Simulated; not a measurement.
**N_i (9-fold void) in Be3N2 (P6_3/mmc), charge −3**

Aim: the structure, spin and electronic states of N_i (9-fold void) in Be3N2 (P6_3/mmc) with charge −3. The model is a cell of 120 host atoms with 1 N put in.

Method: plane-wave PAW DFT, PBEsol; relaxation and single points of a defect supercell at fixed charge in a uniform background.

**1. The structure**

The cell holds 121 atoms: 72 Be and 49 N. Cell: a = 9.829 Å, b = 9.829 Å, c = 9.710 Å, α = 90.0°, β = 90.0°, γ = 120.0°. It derives from Be3N2 (space group P6_3/mmc). Nearest the centre at fractional (0.500, 0.833, 0.836): N121 at 0.00 Å, N118 at 1.84 Å, Be107 at 1.84 Å, Be48 at 1.84 Å, N60 at 1.84 Å, N89 at 1.84 Å, Be76 at 1.84 Å, Be97 at 1.84 Å. The cell carries charge −3.

The host's dielectric constants go in as inputs: (4.54, 4.54, 5.47) for the electrons alone, (11.71, 11.71, 32.82) with the ions, from a response run on this crystal (DFPT, PBEsol) at that run's own cell.

The cell's shortest repeat is 9.7 Å.

**2. Relaxation, PBEsol**

Random displacements of about 0.05 Å break the site symmetry at the start, so that the relaxation can reach a distorted minimum if there is one. Forces are taken at one point at (¼, ¼, ¼). The cell holds 3 electrons more than the neutral one, with a uniform background that keeps it neutral on the whole.

Contents of qm3.relax/input.yaml:

```yaml
crystal:
  lattice:
    - [8.51188336, 4.91433815, 0.0]
    - [-8.51188336, 4.91433815, 0.0]
    - [0.0, 0.0, 9.71005664]
  atoms:
    - { symbol: Be, position: [0.0, 0.33333333, 0.07824696] }
    - { symbol: Be, position: [0.16666667, 0.16666667, 0.07824696] }
    - { symbol: Be, position: [0.33333333, 0.0, 0.07824696] }
    - { symbol: Be, position: [0.0, 0.16666667, 0.57824696] }
    - { symbol: Be, position: [0.16666667, 0.0, 0.57824696] }
    - { symbol: Be, position: [0.33333333, 0.33333333, 0.57824696] }
    - { symbol: Be, position: [0.0, 0.16666667, 0.92175304] }
    - { symbol: Be, position: [0.16666667, 0.0, 0.92175304] }
    - { symbol: Be, position: [0.33333333, 0.33333333, 0.92175304] }
    - { symbol: Be, position: [0.0, 0.33333333, 0.42175304] }
    - { symbol: Be, position: [0.16666667, 0.16666667, 0.42175304] }
    - { symbol: Be, position: [0.33333333, 0.0, 0.42175304] }
    - { symbol: Be, position: [0.0, 0.0, 0.25] }
    - { symbol: Be, position: [0.16666667, 0.33333333, 0.25] }
    - { symbol: Be, position: [0.33333333, 0.16666667, 0.25] }
    - { symbol: Be, position: [0.0, 0.0, 0.75] }
    - { symbol: Be, position: [0.16666667, 0.33333333, 0.75] }
    - { symbol: Be, position: [0.33333333, 0.16666667, 0.75] }
    - { symbol: "N", position: [0.0, 0.0, 0.0] }
    - { symbol: "N", position: [0.16666667, 0.33333333, 0.0] }
    - { symbol: "N", position: [0.33333333, 0.16666667, 0.0] }
    - { symbol: "N", position: [0.0, 0.0, 0.5] }
    - { symbol: "N", position: [0.16666667, 0.33333333, 0.5] }
    - { symbol: "N", position: [0.33333333, 0.16666667, 0.5] }
    - { symbol: "N", position: [0.0, 0.33333333, 0.25] }
    - { symbol: "N", position: [0.16666667, 0.16666667, 0.25] }
    - { symbol: "N", position: [0.33333333, 0.0, 0.25] }
    - { symbol: "N", position: [0.0, 0.16666667, 0.75] }
    - { symbol: "N", position: [0.16666667, 0.0, 0.75] }
    - { symbol: "N", position: [0.33333333, 0.33333333, 0.75] }
    - { symbol: Be, position: [0.0, 0.83333333, 0.07824696] }
    - { symbol: Be, position: [0.16666667, 0.66666667, 0.07824696] }
    - { symbol: Be, position: [0.33333333, 0.5, 0.07824696] }
    - { symbol: Be, position: [0.0, 0.66666667, 0.57824696] }
    - { symbol: Be, position: [0.16666667, 0.5, 0.57824696] }
    - { symbol: Be, position: [0.33333333, 0.83333333, 0.57824696] }
    - { symbol: Be, position: [0.0, 0.66666667, 0.92175304] }
    - { symbol: Be, position: [0.16666667, 0.5, 0.92175304] }
    - { symbol: Be, position: [0.33333333, 0.83333333, 0.92175304] }
    - { symbol: Be, position: [0.0, 0.83333333, 0.42175304] }
    - { symbol: Be, position: [0.16666667, 0.66666667, 0.42175304] }
    - { symbol: Be, position: [0.33333333, 0.5, 0.42175304] }
    - { symbol: Be, position: [0.0, 0.5, 0.25] }
    - { symbol: Be, position: [0.16666667, 0.83333333, 0.25] }
    - { symbol: Be, position: [0.33333333, 0.66666667, 0.25] }
    - { symbol: Be, position: [0.0, 0.5, 0.75] }
    - { symbol: Be, position: [0.16666667, 0.83333333, 0.75] }
    - { symbol: Be, position: [0.33333333, 0.66666667, 0.75] }
    - { symbol: "N", position: [0.0, 0.5, 0.0] }
    - { symbol: "N", position: [0.16666667, 0.83333333, 0.0] }
    - { symbol: "N", position: [0.33333333, 0.66666667, 0.0] }
    - { symbol: "N", position: [0.0, 0.5, 0.5] }
    - { symbol: "N", position: [0.16666667, 0.83333333, 0.5] }
    - { symbol: "N", position: [0.33333333, 0.66666667, 0.5] }
    - { symbol: "N", position: [0.0, 0.83333333, 0.25] }
    - { symbol: "N", position: [0.16666667, 0.66666667, 0.25] }
    - { symbol: "N", position: [0.33333333, 0.5, 0.25] }
    - { symbol: "N", position: [0.0, 0.66666667, 0.75] }
    - { symbol: "N", position: [0.16666667, 0.5, 0.75] }
    - { symbol: "N", position: [0.33333333, 0.83333333, 0.75] }
    - { symbol: Be, position: [0.5, 0.33333333, 0.07824696] }
    - { symbol: Be, position: [0.66666667, 0.16666667, 0.07824696] }
    - { symbol: Be, position: [0.83333333, 0.0, 0.07824696] }
    - { symbol: Be, position: [0.5, 0.16666667, 0.57824696] }
    - { symbol: Be, position: [0.66666667, 0.0, 0.57824696] }
    - { symbol: Be, position: [0.83333333, 0.33333333, 0.57824696] }
    - { symbol: Be, position: [0.5, 0.16666667, 0.92175304] }
    - { symbol: Be, position: [0.66666667, 0.0, 0.92175304] }
    - { symbol: Be, position: [0.83333333, 0.33333333, 0.92175304] }
    - { symbol: Be, position: [0.5, 0.33333333, 0.42175304] }
    - { symbol: Be, position: [0.66666667, 0.16666667, 0.42175304] }
    - { symbol: Be, position: [0.83333333, 0.0, 0.42175304] }
    - { symbol: Be, position: [0.5, 0.0, 0.25] }
    - { symbol: Be, position: [0.66666667, 0.33333333, 0.25] }
    - { symbol: Be, position: [0.83333333, 0.16666667, 0.25] }
    - { symbol: Be, position: [0.5, 0.0, 0.75] }
    - { symbol: Be, position: [0.66666667, 0.33333333, 0.75] }
    - { symbol: Be, position: [0.83333333, 0.16666667, 0.75] }
    - { symbol: "N", position: [0.5, 0.0, 0.0] }
    - { symbol: "N", position: [0.66666667, 0.33333333, 0.0] }
    - { symbol: "N", position: [0.83333333, 0.16666667, 0.0] }
    - { symbol: "N", position: [0.5, 0.0, 0.5] }
    - { symbol: "N", position: [0.66666667, 0.33333333, 0.5] }
    - { symbol: "N", position: [0.83333333, 0.16666667, 0.5] }
    - { symbol: "N", position: [0.5, 0.33333333, 0.25] }
    - { symbol: "N", position: [0.66666667, 0.16666667, 0.25] }
    - { symbol: "N", position: [0.83333333, 0.0, 0.25] }
    - { symbol: "N", position: [0.5, 0.16666667, 0.75] }
    - { symbol: "N", position: [0.66666667, 0.0, 0.75] }
    - { symbol: "N", position: [0.83333333, 0.33333333, 0.75] }
    - { symbol: Be, position: [0.5, 0.83333333, 0.07824696] }
    - { symbol: Be, position: [0.66666667, 0.66666667, 0.07824696] }
    - { symbol: Be, position: [0.83333333, 0.5, 0.07824696] }
    - { symbol: Be, position: [0.5, 0.66666667, 0.57824696] }
    - { symbol: Be, position: [0.66666667, 0.5, 0.57824696] }
    - { symbol: Be, position: [0.83333333, 0.83333333, 0.57824696] }
    - { symbol: Be, position: [0.5, 0.66666667, 0.92175304] }
    - { symbol: Be, position: [0.66666667, 0.5, 0.92175304] }
    - { symbol: Be, position: [0.83333333, 0.83333333, 0.92175304] }
    - { symbol: Be, position: [0.5, 0.83333333, 0.42175304] }
    - { symbol: Be, position: [0.66666667, 0.66666667, 0.42175304] }
    - { symbol: Be, position: [0.83333333, 0.5, 0.42175304] }
    - { symbol: Be, position: [0.5, 0.5, 0.25] }
    - { symbol: Be, position: [0.66666667, 0.83333333, 0.25] }
    - { symbol: Be, position: [0.83333333, 0.66666667, 0.25] }
    - { symbol: Be, position: [0.5, 0.5, 0.75] }
    - { symbol: Be, position: [0.66666667, 0.83333333, 0.75] }
    - { symbol: Be, position: [0.83333333, 0.66666667, 0.75] }
    - { symbol: "N", position: [0.5, 0.5, 0.0] }
    - { symbol: "N", position: [0.66666667, 0.83333333, 0.0] }
    - { symbol: "N", position: [0.83333333, 0.66666667, 0.0] }
    - { symbol: "N", position: [0.5, 0.5, 0.5] }
    - { symbol: "N", position: [0.66666667, 0.83333333, 0.5] }
    - { symbol: "N", position: [0.83333333, 0.66666667, 0.5] }
    - { symbol: "N", position: [0.5, 0.83333333, 0.25] }
    - { symbol: "N", position: [0.66666667, 0.66666667, 0.25] }
    - { symbol: "N", position: [0.83333333, 0.5, 0.25] }
    - { symbol: "N", position: [0.5, 0.66666667, 0.75] }
    - { symbol: "N", position: [0.66666667, 0.5, 0.75] }
    - { symbol: "N", position: [0.83333333, 0.83333333, 0.75] }
    - { symbol: "N", position: [0.5, 0.833333, 0.835757] }
  host:
    repeats: [2, 2, 1]
    atoms:
      - { symbol: Be, position: [0.0, 0.66666667, 0.07824696] }
      - { symbol: Be, position: [0.33333333, 0.33333333, 0.07824696] }
      # ... 28 more atoms of the perfect host
total_charge: -3
basis:
  ecutwfc: 420
  xc_grid: 2
hamiltonian:
  xc: pbesol
kpoints:
  mp_grid: { grid: [1, 1, 1], shift: [0.25, 0.25, 0.25] }
scf:
  occupations: { method: fixed }
  max_iter: 100
output:
  forces: true
  charged_corrections:
    epsilon: [4.54, 4.54, 5.47]
    static_epsilon: [11.71, 11.71, 32.82]
    defect_position: [0.5, 0.833333, 0.835757]
relax:
  f_tol: 0.02
  max_steps: 80
  random_displacement: { amplitude: 0.05, seed: 1648 }
checkpoint:
  write: "../qm3.relax.run"
  compress: false
  write_wavefunctions: true
  write_every: 100000
```

On the command line:

```console
> dft run input.yaml --threads 4 --pin off --max-ram 7536MiB --backend cpu --events-out ev --progress --plain --runs-dir out
```

Numbers of over 12 decimals in the logs are rounded to 6 here.

The program printed:

```text
[... repeated set-up lines and file paths are left out, and long positions are rounded to six places ...]
Engine: dft, x86_64-unknown-linux-gnu
Pseudopotentials: kind: paw
Pseudopotential: Be, paw, valence charge 2, recommended cutoff 420 eV (normal), Be.paw
Pseudopotential: N, paw, valence charge 5, recommended cutoff 420 eV (normal), N.paw
Functional definition: PBEsol
  exchange = pbesol_x
  correlation = pbesol_c
Crystal: 121 atoms, lattice volume = 812.349 Å³
Basis set: ecut = 420 eV, 15933 PW (Γ), exchange–correlation on 144×144×144 points (8 copies of the dense FFT grid, shifted against one another)
Bands: 317, of which v1, the nominal top of the filled ones, is band 196 counted from 1 (195 counted from 0)
Symmetry: 1 space group operations
k-points: 1
Non-local potential: Be, projectors of the file, l = 0: 2, l = 1: 2, l = 2: 1
Non-local potential: N, projectors of the file, l = 0: 2, l = 1: 2, l = 2: 1
PAW form: soft (Blöchl's): semilocal exchange-correlation on the pseudo side does not see the compensation charge
PAW frozen core: Be, regenerated for the run's functional, and the local potential with it (the file was generated under x = pbe(κ = 0.804, μ = 0.219515), c = pbe(β = 0.066725))
PAW frozen core: N, regenerated for the run's functional, and the local potential with it (the file was generated under x = pbe(κ = 0.804, μ = 0.219515), c = pbe(β = 0.066725))
PAW one-centre angular grid: Be, 110 points (default); XC on 64 Gauss nodes
PAW one-centre angular grid: N, 110 points (default); XC on 64 Gauss nodes
Initial density: superposition of atomic densities (neutral atoms scaled as one to the charged cell's electrons: chi_scale 0, normalization atom), corrected by the library's trained network
Initial wavefunctions: pseudopotential atomic-orbital guess
Functional: x = pbesol(κ = 0.804, μ = 0.123457), c = pbesol(β = 0.046)
SCF iter   1: F=—  HF=-25139.907211 eV  |F-HF|=—  |Δ(HF+E_count)|=         —  Δρ=3.63e-2  dr2=2.28e1  ethr=1.77e-3  ⟨swp⟩=6.0  Hψ=1327  notcnv=0  defer=119
preconditioner: auto → Resta (q_TF=auto, 2.416 Å⁻¹)  ε∞=3.8  [insulator: Δε(μ)=1.614 eV  Ē_g=15.394 eV  n_scr=198 (ndim 8)  ℏωp=25.8 eV  f_vac=0.000  ε∞_Penn≈3.8]
SCF iter   2: F=—  HF=-25140.537849 eV  |F-HF|=—  |Δ(HF+E_count)|=   6.31e-1  Δρ=5.48e-2  dr2=6.13e1  ethr=1.77e-3  ⟨swp⟩=4.0  Hψ=493  notcnv=0  defer=116  recentre
SCF iter   3: F=—  HF=-25137.291897 eV  |F-HF|=—  |Δ(HF+E_count)|=    3.25e0  Δρ=1.96e-2  dr2=8.70e0  ethr=1.77e-3  ⟨swp⟩=2.0  Hψ=530  notcnv=0  defer=115
SCF iter   4: F=—  HF=-25136.284226 eV  |F-HF|=—  |Δ(HF+E_count)|=    1.01e0  Δρ=6.93e-3  dr2=3.30e-1  ethr=1.77e-3  ⟨swp⟩=2.0  Hψ=331  notcnv=0  defer=119
SCF iter   5: F=—  HF=-25136.230859 eV  |F-HF|=—  |Δ(HF+E_count)|=   5.34e-2  Δρ=5.19e-3  dr2=5.32e-1  ethr=8.41e-5  ⟨swp⟩=2.0  Hψ=523  notcnv=0  defer=119
SCF iter   6: F=—  HF=-25136.188688 eV  |F-HF|=—  |Δ(HF+E_count)|=   4.22e-2  Δρ=1.13e-3  dr2=1.08e-2  ethr=8.41e-5  ⟨swp⟩=2.0  Hψ=208  notcnv=0  defer=119
SCF iter   7: F=—  HF=-25136.187344 eV  |F-HF|=—  |Δ(HF+E_count)|=   1.34e-3  Δρ=5.58e-4  dr2=2.15e-3  ethr=2.77e-6  ⟨swp⟩=2.0  Hψ=400  notcnv=0  defer=119
SCF iter   8: F=—  HF=-25136.187179 eV  |F-HF|=—  |Δ(HF+E_count)|=   1.64e-4  Δρ=2.29e-4  dr2=5.03e-4  ethr=5.47e-7  ⟨swp⟩=2.0  Hψ=513  notcnv=0  defer=119
SCF iter   9: F=—  HF=-25136.187100 eV  |F-HF|=—  |Δ(HF+E_count)|=   7.90e-5  Δρ=1.21e-4  dr2=9.30e-5  ethr=1.28e-7  ⟨swp⟩=2.0  Hψ=398  notcnv=0  defer=119
SCF iter  10: F=—  HF=-25136.187078 eV  |F-HF|=—  |Δ(HF+E_count)|=   2.25e-5  Δρ=3.51e-5  dr2=1.63e-5  ethr=2.37e-8  ⟨swp⟩=2.0  Hψ=398  notcnv=0  defer=119
SCF iter  11: F=-25136.187073 eV  HF=-25136.187077 eV  |F-HF|=3.82e-6  |Δ(HF+E_count)|=   1.16e-6  Δρ=1.50e-5  dr2=4.17e-6  ethr=2.55e-9  ⟨swp⟩=4.0  Hψ=716  notcnv=0
SCF 1 converged in 11 iterations: F = -25136.187073 eV  dr2 = 4.17e-6
  greatest PAW one-centre occupation: 0.861 electrons in one spin orbital (limit 2), on the N atom at site 120 (counted from 0), in its partial waves of l = 0
relax step   1: F+E_penalty+E_count = -25136.18707297 eV  Δ(F+E_penalty+E_count) = +0.000e0 eV  max|allowed force component| = 5.458e0 eV/Å  Δτ_max = 0.0000 Å  (11 SCF iters, dr2 threshold 1.00e-5 eV, accepted)
[... the SCF cycles and remarks between the steps are left out from here to the last step ...]
relax step   2: F+E_penalty+E_count = -25141.76581409 eV  Δ(F+E_penalty+E_count) = -5.579e0 eV  max|allowed force component| = 4.912e0 eV/Å  Δτ_max = 0.1398 Å  (9 SCF iters, dr2 threshold 1.00e-4 eV, accepted)
relax step   3: F+E_penalty+E_count = -25146.70926339 eV  Δ(F+E_penalty+E_count) = -4.943e0 eV  max|allowed force component| = 1.550e0 eV/Å  Δτ_max = 0.1947 Å  (6 SCF iters, dr2 threshold 1.00e-4 eV, accepted)
relax step   4: F+E_penalty+E_count = -25147.99012564 eV  Δ(F+E_penalty+E_count) = -1.281e0 eV  max|allowed force component| = 1.132e0 eV/Å  Δτ_max = 0.2000 Å  (6 SCF iters, dr2 threshold 1.00e-4 eV, accepted)
relax step   5: F+E_penalty+E_count = -25148.39802187 eV  Δ(F+E_penalty+E_count) = -4.079e-1 eV  max|allowed force component| = 3.058e-1 eV/Å  Δτ_max = 0.2000 Å  (6 SCF iters, dr2 threshold 1.00e-4 eV, accepted)
relax step   6: F+E_penalty+E_count = -25148.57445591 eV  Δ(F+E_penalty+E_count) = -1.764e-1 eV  max|allowed force component| = 8.223e-1 eV/Å  Δτ_max = 0.2000 Å  (6 SCF iters, dr2 threshold 6.83e-6 eV, accepted)
relax step   7: F+E_penalty+E_count = -25148.91049186 eV  Δ(F+E_penalty+E_count) = -3.360e-1 eV  max|allowed force component| = 1.068e0 eV/Å  Δτ_max = 0.2000 Å  (6 SCF iters, dr2 threshold 4.94e-5 eV, accepted)
relax step   8: F+E_penalty+E_count = -25149.62395742 eV  Δ(F+E_penalty+E_count) = -7.135e-1 eV  max|allowed force component| = 5.402e-1 eV/Å  Δτ_max = 0.2000 Å  (5 SCF iters, dr2 threshold 1.00e-4 eV, accepted)
relax step   9: F+E_penalty+E_count = -25149.90746021 eV  Δ(F+E_penalty+E_count) = -2.835e-1 eV  max|allowed force component| = 3.319e-1 eV/Å  Δτ_max = 0.2000 Å  (5 SCF iters, dr2 threshold 7.47e-5 eV, accepted)
relax step  10: F+E_penalty+E_count = -25150.01751449 eV  Δ(F+E_penalty+E_count) = -1.101e-1 eV  max|allowed force component| = 4.538e-2 eV/Å  Δτ_max = 0.1431 Å  (5 SCF iters, dr2 threshold 2.82e-5 eV, accepted)
SCF iter   1: F=—  HF=-25150.026974 eV  |F-HF|=—  |Δ(HF+E_count)|=         —  Δρ=1.28e-3  dr2=1.61e-2  ethr=5.59e-5  ⟨swp⟩=5.0  Hψ=596  notcnv=0  defer=118
SCF iter   2: F=—  HF=-25150.022931 eV  |F-HF|=—  |Δ(HF+E_count)|=   4.04e-3  Δρ=6.84e-4  dr2=4.33e-3  ethr=4.10e-6  ⟨swp⟩=2.0  Hψ=327  notcnv=0  defer=119
SCF iter   3: F=—  HF=-25150.021554 eV  |F-HF|=—  |Δ(HF+E_count)|=   1.38e-3  Δρ=1.75e-4  dr2=2.41e-4  ethr=1.10e-6  ⟨swp⟩=2.0  Hψ=353  notcnv=0  defer=117
SCF iter   4: F=—  HF=-25150.021511 eV  |F-HF|=—  |Δ(HF+E_count)|=   4.33e-5  Δρ=4.00e-5  dr2=1.09e-5  ethr=6.14e-8  ⟨swp⟩=2.0  Hψ=397  notcnv=0  defer=113
SCF iter   5: F=—  HF=-25150.021761 eV  |F-HF|=—  |Δ(HF+E_count)|=   2.50e-4  Δρ=1.02e-5  dr2=6.24e-7  ethr=2.78e-9  ⟨swp⟩=2.0  Hψ=400  notcnv=0  defer=113
SCF iter   6: F=-25150.021761 eV  HF=-25150.021761 eV  |F-HF|=4.08e-8  |Δ(HF+E_count)|=   6.66e-8  Δρ=3.89e-6  dr2=8.40e-8  ethr=2.55e-11  ⟨swp⟩=4.0  Hψ=810  notcnv=0
SCF 11 converged in 6 iterations: F = -25150.021761 eV  dr2 = 8.40e-8
relax step  11: F+E_penalty+E_count = -25150.02176061 eV  Δ(F+E_penalty+E_count) = -4.246e-3 eV  max|allowed force component| = 1.669e-2 eV/Å  Δτ_max = 0.0343 Å  (6 SCF iters, accepted)
NSCF: frozen V_eff on 1 k-points
the band table was solved once a step of the walk had ended and its energy, with any forces and stress, was formed, with the checks that follow a solve (1645 applications of the Hamiltonian). They found nothing against the state; [...]
SCF converged after 6 iterations
Free energy (F): -25150.021761 eV
Harris-Foulkes:  -25150.021761 eV  (|F-HF|=4.08e-8)
Internal energy: -25150.021761 eV  (E = F + TS)
E sigma→0 (E₀):  -25150.021761 eV
Fermi energy:    9.426111 eV
--- Per-component energies (eV) ---
  E_band       = 735.542131
  E_kinetic    = 8202.384170
  E_local      = -10009.393844  (includes V_loc(G=0)·N_el)
  E_nonlocal   = 2583.600924
  E_hartree    = 3197.582550
  E_xc         = -4438.713594
  E_vxc        = -5365.979890  (∫ρ·V_xc dr)
  E_paw        = -10151.903426  (= ΣΔE_a)
  E_vpaw       = -1070.241266  (= ΣTr[D̂ρ^β])
  E_aug_tail   = 0.004755  (compensation charges beyond the density's cutoff)
  E_ewald      = -14535.646395
  E_core_change = 2.063098  (= ΣΔE_core)
  E_smearing   = -0.000000  (= −TS)
  E_closure    = -0.000000  (closes the sum)
  E_deformation_potential = -56.463568  (in the stress; not in F)
  Σ components = -25150.021761   (vs F -25150.021761, Δ=0.00e0)
--- Forces (eV/Å), atoms counted from 1 ---
  atom   1  Be     0.00428025     0.00033949     0.00302374
  atom   2  Be    -0.00365576     0.00339588     0.00372352
  [... 36 atoms left out ...]
  atom  39  Be    -0.00520221    -0.00509118    -0.00066192
  [... 8 atoms left out ...]
  atom  48  Be     0.00163935     0.00229730     0.00508086
  [... 11 atoms left out ...]
  atom  60  N      0.00097844     0.00087796    -0.00141383
  [... 7 atoms left out ...]
  atom  68  Be    -0.00173289     0.00227686    -0.00156281
  [... 7 atoms left out ...]
  atom  76  Be     0.00041858     0.00148927     0.00408833
  [... 12 atoms left out ...]
  atom  89  N     -0.00078579     0.00174882    -0.00049804
  [... 7 atoms left out ...]
  atom  97  Be     0.00357695    -0.00092170    -0.00697139
  [... 9 atoms left out ...]
  atom 107  Be     0.00092119    -0.00083112    -0.00407695
  [... 10 atoms left out ...]
  atom 118  N      0.00180879    -0.00426264    -0.00019771
  [... 2 atoms left out ...]
  atom 121  N      0.00020676    -0.00138301    -0.00140230
  max |Σ_I F_I| component: 2.40e-5 eV/Å
--- Charged-cell corrections in eV (Makov–Payne, q = -3.000 e, ε = [11.710, 11.710, 32.820]) ---
  F (periodic)     = -25150.021761  (uncorrected; the corrections below are reported, never added to it)
  E_corr1          = +1.118591  (monopole, q²α_M/2ε̄L, of the cell on which ε is isotropic)
  F Makov-Payne    = -25148.903170  (F + E_corr1; no measured alignment; for a localised charge, not one spread in a band: unchecked)
  no potential alignment in this run, which stands beside a crystal: run the host's input off dft write-host-input, and read the two finished runs by dft place-levels (neither reads a slab, a wire or a sheet, whose cell leaves a vacuum)
--- Band table (eV) ---
  k-point 0: bands = ["-8.2601", "-7.9977", "-7.9133", "-7.8980", [... 309 left out ...] "19.6547", "19.7043", "19.7387", "19.7921"]
--- Relaxed structure (11 steps of the walk, 11 accepted, 0 SCFs on fresh bases) ---
  F+E_penalty+E_count = -25150.02176061 eV   max|allowed force component| = 1.669e-2 eV/Å
  atoms:
    - { symbol: Be, position: [-0.004318, 0.329844, 0.075606] }
    - { symbol: Be, position: [0.164698, 0.168342, 0.074986] }
    [... 36 atoms left out ...]
    - { symbol: Be, position: [0.398422, 0.833415, 0.919116] }
    [... 8 atoms left out ...]
    - { symbol: Be, position: [0.326438, 0.663208, 0.728733] }
    [... 11 atoms left out ...]
    - { symbol: N, position: [0.334283, 0.833359, 0.747921] }
    [... 7 atoms left out ...]
    - { symbol: Be, position: [0.651555, 0.015928, 0.907040] }
    [... 7 atoms left out ...]
    - { symbol: Be, position: [0.496661, 0.003515, 0.728976] }
    [... 12 atoms left out ...]
    - { symbol: N, position: [0.667053, 0.014667, 0.733872] }
    [... 7 atoms left out ...]
    - { symbol: Be, position: [0.468878, 0.650982, 0.906819] }
    [... 9 atoms left out ...]
    - { symbol: Be, position: [0.644582, 0.833425, 0.773505] }
    [... 10 atoms left out ...]
    - { symbol: N, position: [0.485734, 0.652088, 0.733827] }
    [... 2 atoms left out ...]
    - { symbol: N, position: [0.562504, 0.833375, 0.919736] }
```

Elapsed: 1.8 min, on 4 threads of Intel Xeon Platinum 8488C (Sapphire Rapids), shared host; peak memory 1.8 GiB; 6.5 min of CPU time.

[end of part 1 of 2]

[Logs are printed without paths, hosts, clocks, repeated set-up lines and the standing remarks that a program may print on its own settings, such as how far it seeks lower states.]

[Hosts, paths, dates, database ids (printed as entryN), source tags and the programs' standing remarks are cut or masked in the printed files.]

[A defect's name tells the site on which it was built; relaxed atoms can leave that site.]

[For some hosts the program warned that the k-mesh of the response run may be too coarse for force constants and the static dielectric constant; such warnings are not shown here.]
